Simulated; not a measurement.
# Bands by layer and vacuum level of trilayer T-HfS2, part 3 of 3

Aim: the bands that angle-resolved photoemission would see on trilayer T-HfS2, and the vacuum level.

DFT, PBEsol, plane-wave PAW, default files, scalar-relativistic (the session's first sound run).

So far, gap on the k-mesh (eV): step 3 (relaxing the atoms) 1.06.

## 4. Bands by layer (continued)

Regions along c: top from 19.8 to 25.9 Å, middle from 12.9 to 17.1 Å.

States with weight above 0.08 nearest the zero at K of the zone, within the window kept, -5.2 to 4.8 eV (levels that the program groups as degenerate share a row):

| E (eV) | weight, total | weight, top | weight, middle |
| --- | --- | --- | --- |
| -2.32 | 1.00 | 0.17 | 0.44 |
| -2.21 | 2.00 | 0.40 | 0.72 |
| -2.01 | 2.00 | 0.63 | 0.10 |
| -1.97 | 1.00 | 0.27 | 0.02 |
| -1.82 | 2.00 | 0.31 | 0.80 |
| -1.67 | 1.00 | 0.13 | 0.45 |
| 2.35 | 1.00 | 0.18 | 0.52 |
| 2.48 | 1.00 | 0.40 | 0.00 |
| 2.58 | 1.00 | 0.22 | 0.45 |
| 3.28 | 2.00 | 0.38 | 0.95 |

States with weight above 0.08 nearest the zero at Γ of the zone, within the window kept, -5.2 to 4.8 eV (levels that the program groups as degenerate share a row):

| E (eV) | weight, total | weight, top | weight, middle |
| --- | --- | --- | --- |
| -1.70 | 1.00 | 0.20 | 0.30 |
| -0.87 | 1.00 | 0.29 | 0.07 |
| -0.33 | 2.00 | 0.21 | 1.15 |
| -0.22 | 2.00 | 0.55 | 0.00 |
| -0.14 | 2.00 | 0.34 | 0.73 |
| -0.03 | 1.00 | 0.15 | 0.40 |
| 1.76 | 2.00 | 0.32 | 1.19 |
| 1.80 | 2.00 | 0.80 | 0.00 |
| 1.82 | 2.00 | 0.48 | 0.79 |
| 2.60 | 1.00 | 0.20 | 0.35 |

States with weight above 0.08 nearest the zero at M of the zone, within the window kept, -5.2 to 4.8 eV (levels that the program groups as degenerate share a row):

| E (eV) | weight, total | weight, top | weight, middle |
| --- | --- | --- | --- |
| -2.38 | 1.00 | 0.10 | 0.40 |
| -1.95 | 1.00 | 0.25 | 0.28 |
| -1.49 | 1.00 | 0.15 | 0.51 |
| -1.40 | 1.00 | 0.29 | 0.08 |
| -1.30 | 1.00 | 0.29 | 0.01 |
| -1.16 | 1.00 | 0.15 | 0.43 |
| -0.90 | 1.00 | 0.16 | 0.40 |
| 1.03 | 1.00 | 0.16 | 0.52 |
| 1.07 | 1.00 | 0.18 | 0.35 |
| 1.08 | 1.00 | 0.33 | 0.01 |

The largest force component on a free atom is 0.081 eV/Å. The relaxation held a dispersion term that this run leaves out, so the two needn't agree; the term doesn't enter the levels.

## 5. With spin–orbit coupling

This step: DFT, PBEsol, plane-wave PAW, default files, with spin-orbit coupling.

Spin–orbit coupling splits and shifts levels of heavy atoms, so the bands are solved again with spinors.

File input.yaml:

```yaml
crystal:
  lattice:
    - [3.6396641799, 0.0, 0.0]
    - [-1.81983209, 3.1520416411, 0.0]
    - [0.0, 0.0, 29.9699311543]
  atoms:
    - { symbol: S, position: [0.3333333333, 0.6666666667, 0.7318423979] }
    - { symbol: Hf, position: [0.0, 0.0, 0.6844615594] }
    - { symbol: S, position: [0.6666666667, 0.3333333333, 0.6371094171] }
    - { symbol: S, position: [0.3333333333, 0.6666666667, 0.547258899] }
    - { symbol: Hf, position: [0.0, 0.0, 0.5] }
    - { symbol: S, position: [0.6666666667, 0.3333333333, 0.452741101] }
    - { symbol: S, position: [0.3333333333, 0.6666666667, 0.3628905829] }
    - { symbol: Hf, position: [0.0, 0.0, 0.3155384406] }
    - { symbol: S, position: [0.6666666667, 0.3333333333, 0.2681576021] }
kpoints:
  mp_grid: { grid: [12, 12, 1] }
  band_path:
    path:
      - [0.3333333333333, 0.3333333333333, 0.0]
      - [0.0, 0.0, 0.0]
      - [0.5, 0.0, 0.0]
      - [0.3333333333333, 0.3333333333333, 0.0]
    npoints: 20
scf:
  occupations: { method: fermi_dirac, width: 0.02 }
  n_extra_bands: 24
hamiltonian:
  xc: pbesol
  pseudopotentials: { kind: paw_fr }
output:
  forces: true
  write_potential: true
  volumetric_format: []
  fatbands: true
magnetization:
  noncollinear: true
  spin_orbit: true
```

Launch:

```console
dft run input.yaml --threads 4 --pin off --max-ram 12288MiB --backend cpu --events-out ev --progress --plain --runs-dir out
```

Numbers of over 12 decimals in the logs are rounded to 6 here.

The program printed:

```text
[...]
non-collinear run that drives no moment, with spin-orbit: no starting moment large enough to seed its density (crystal.atoms[].spin), no starting occupations that ask for one, no magnetisation constraint and no magnetic field, so the semilocal B_xc is pinned to zero
Crystal: 9 atoms, lattice volume = 343.826 Å³
Basis set: ecut = 420 eV, 6641 PW (Γ), exchange–correlation on 50×50×432 points (8 copies of the dense FFT grid, shifted against one another)
Bands: 138, of which v1, the nominal top of the filled ones, is band 114 counted from 1 (113 counted from 0)
Symmetry: 12 space group operations + 12 with time reversal
[...]
k-points: 19 of 144
Projection manifold: j_resolved (fully-relativistic pseudo-atomic orbitals)
[...]
SCF iter   1: F=—  HF=-52174.670653 eV  |F-HF|=—  |Δ(HF+E_count)|=         —  Δρ=3.84e-2  dr2=7.72e0  dr2_m=0.00e0 (ungated)  ethr=3.10e-3  |M|=0.00e0 ∫|m|=0.00e0 μB  |m|>n=0.0e0 m-floor=0.0e0 τ_xc=0.0e0  β_m=0.30  ⟨swp⟩=7.1  Hψ=6604  notcnv=0  defer=54
[...]
spin=Noncollinear: Resta preconditioning applied to the charge; magnetization (m_x, m_y, m_z) channels mix plain (no charge-response kernel on spin).
SCF iter   2: F=—  HF=-52172.962848 eV  |F-HF|=—  |Δ(HF+E_count)|=    1.71e0  Δρ=2.35e-2  dr2=2.49e0  dr2_m=0.00e0 (ungated)  ethr=3.10e-3  |M|=0.00e0 ∫|m|=0.00e0 μB  |m|>n=0.0e0 m-floor=0.0e0 τ_xc=0.0e0  β_m=0.48  ⟨swp⟩=2.2  Hψ=1934  notcnv=0  defer=318
[...]
SCF iter  11: F=-52172.271420 eV  HF=-52172.271420 eV  |F-HF|=1.90e-8  |Δ(HF+E_count)|=   4.56e-9  Δρ=2.08e-6  dr2=2.09e-8  dr2_m=0.00e0 (ungated)  ethr=8.77e-11  |M|=0.00e0 ∫|m|=0.00e0 μB  |m|>n=0.0e0 m-floor=0.0e0 τ_xc=0.0e0  ⟨swp⟩=21.0  Hψ=12379  notcnv=0
SCF 1 converged in 11 iterations: F = -52172.271420 eV  dr2 = 2.09e-8
[...]
SCF converged after 11 iterations
Magnetization: |M| = 0.0000 μB,  M = (+0.0000, +0.0000, +0.0000) μB
Absolute magnetization: 0.0000 μB (∫|m|)
  site 0: m = (+0.0000, +0.0000, +0.0000) μB, |m| = 0.0000 μB  (R = 1.05 Å)
  site 1: m = (+0.0000, +0.0000, +0.0000) μB, |m| = 0.0000 μB  (R = 1.05 Å)
  site 2: m = (+0.0000, +0.0000, +0.0000) μB, |m| = 0.0000 μB  (R = 1.05 Å)
  site 3: m = (+0.0000, +0.0000, +0.0000) μB, |m| = 0.0000 μB  (R = 1.05 Å)
  site 4: m = (+0.0000, +0.0000, +0.0000) μB, |m| = 0.0000 μB  (R = 1.05 Å)
  site 5: m = (+0.0000, +0.0000, +0.0000) μB, |m| = 0.0000 μB  (R = 1.05 Å)
  site 6: m = (+0.0000, +0.0000, +0.0000) μB, |m| = 0.0000 μB  (R = 1.05 Å)
  site 7: m = (+0.0000, +0.0000, +0.0000) μB, |m| = 0.0000 μB  (R = 1.05 Å)
  site 8: m = (+0.0000, +0.0000, +0.0000) μB, |m| = 0.0000 μB  (R = 1.05 Å)
Free energy (F): -52172.271420 eV
[...]
Internal energy: -52172.271420 eV  (E = F + TS)
E sigma→0 (E₀):  -52172.271420 eV
Fermi energy:    3.217728 eV
[...]
--- Forces (eV/Å), atoms counted from 1 ---
  atom   1  S     -0.00000000     0.00000000     0.05868318
  atom   2  Hf     0.00000000    -0.00000000     0.08061532
  atom   3  S      0.00000000    -0.00000000     0.04053345
  atom   4  S     -0.00000000     0.00000000    -0.00729921
  atom   5  Hf     0.00000000     0.00000000     0.00000000
  atom   6  S      0.00000000    -0.00000000     0.00729921
  atom   7  S     -0.00000000     0.00000000    -0.04053345
  atom   8  Hf    -0.00000000     0.00000000    -0.08061532
  atom   9  S      0.00000000    -0.00000000    -0.05868318
  max |Σ_I F_I| component: 1.39e-17 eV/Å
--- Band table (eV; the first three rows and the last of 19) ---
  k-point 0: bands = [... 110 lower, 2.6171, 2.6171, 2.6810, 2.6810, 4.4352, 4.4352, 4.4600, 4.4600, ... 20 higher]
  k-point 1: bands = [... 110 lower, 2.3578, 2.3578, 2.6993, 2.6993, 4.4734, 4.4734, 4.5215, 4.5215, ... 20 higher]
  k-point 2: bands = [... 110 lower, 2.1912, 2.1912, 2.5915, 2.5915, 4.3376, 4.3376, 4.3927, 4.3927, ... 20 higher]
  k-point 18: bands = [... 110 lower, 0.8805, 0.8805, 1.0366, 1.0366, 5.0389, 5.0389, 5.1661, 5.1661, ... 20 higher]
```

It took 10 min on 4 threads of Arm Neoverse V1, shared host; peak memory 4.1 GiB; 40 min of CPU time.

Numbers from this step:

| Property | Result |
| --- | --- |
| free energy | -52172.2714 eV |
| Fermi energy | 3.218 eV |
| gap on the k-mesh | 1.029 eV |
| gap on the path | 1.028 eV |
| least direct gap on the path | 1.747 eV |
| valence top on path | 7.00e-4 eV |
| ionisation potential, upper face | 6.205 eV |
| upper vacuum level less the lowest empty level (Kohn–Sham affinity) | 5.176 eV |
| ionisation potential, lower face | 6.205 eV |

The electronic bands at the labelled points (eV, zero at the valence-band maximum; v1 is the highest filled band, c1 the lowest empty one):

| point | v4 | v3 | v2 | v1 | c1 | c2 | c3 | c4 |
| --- | --- | --- | --- | --- | --- | --- | --- | --- |
| K | -1.82 | -1.82 | -1.66 | -1.66 | 2.34 | 2.34 | 2.47 | 2.47 |
| halfway | -0.71 | -0.71 | -0.66 | -0.66 | 2.05 | 2.05 | 2.15 | 2.15 |
| Γ | -0.08 | -0.08 | -0.02 | -0.02 | 1.74 | 1.74 | 1.76 | 1.76 |
| halfway | -0.66 | -0.66 | -0.35 | -0.35 | 1.41 | 1.41 | 1.45 | 1.45 |
| M | -1.22 | -1.22 | -0.86 | -0.86 | 1.03 | 1.03 | 1.07 | 1.07 |
| halfway | -1.48 | -1.48 | -1.24 | -1.24 | 1.78 | 1.78 | 1.88 | 1.88 |
| K | -1.82 | -1.82 | -1.66 | -1.66 | 2.34 | 2.34 | 2.47 | 2.47 |

The two runs compared:

| quantity | this run | base run | difference |
| --- | --- | --- | --- |
| ionisation potential, upper face (eV) | 6.205 | 6.215 | -0.01000 |
| upper vacuum level less the lowest empty level (Kohn–Sham affinity) (eV) | 5.1761 | 5.1806 | -0.00450 |
| gap on the k-mesh (eV) | 1.0289 | 1.0345 | -0.00555 |

The path shows an indirect gap of 1.03 eV (valence top between Γ and M, conduction bottom at M). The least direct gap is 1.75 eV.

## 6. What came out

| Quantity | Value |
| --- | --- |
| ionisation potential | 6.21 eV |
| electron affinity (Kohn–Sham) | 5.18 eV |
| Hf 5d centre of the filled part above −10 eV, from the plotted curve, middle | -2.94 eV |

The valence top of trilayer T-HfS2 lies 6.21 eV below the vacuum and the lowest empty level 5.18 eV without spin–orbit coupling (6.21 and 5.18 eV with it). The gap on the path is indirect, from a point between K and Γ to M; with spin–orbit coupling it is indirect, from a point between Γ and M to M, 1.03 eV. At 21.2 eV the valence spectrum has its highest listed peak within 9.95 eV at 2.6 eV (S 3p). At 1486.7 eV the valence spectrum has its highest listed peak within 13 eV at 12.0 eV (Hf 4f). The shell named is the one with most of the intensity, cross sections included, not always the one with most states there. In the main run, from 1486.7 eV towards hard X-rays the S 3s share grows by 15 points, as its cross section falls more slowly with photon energy than those of the shells it gains on. With spin-orbit coupling on, the ionisation potential stays within 0.02 eV. The structure comes from a computed Materials Project entry, not from a measurement. The in-plane lattice is the parent's, not this functional's own, and band edges are sensitive to such strain. Semilocal functionals put filled localised shells such as Hf 4f too near the top of the filled states. The affinity uses the Kohn–Sham gap, which is too small, so the true affinity is lower and the true ionisation potential usually higher.

[Logs are printed without paths, hosts, clocks, repeated set-up lines and the standing remarks that a program may print on its own settings, such as how far it seeks lower states.]

[Hosts, paths, dates, database ids (printed as entryN), source tags and the programs' standing remarks are cut or masked in the printed files.]

[Maps of the electrostatic potential energy from the program leave out the sawtooth potential of an applied field or a dipole correction, so their vacuum need not be flat; work functions include it.]
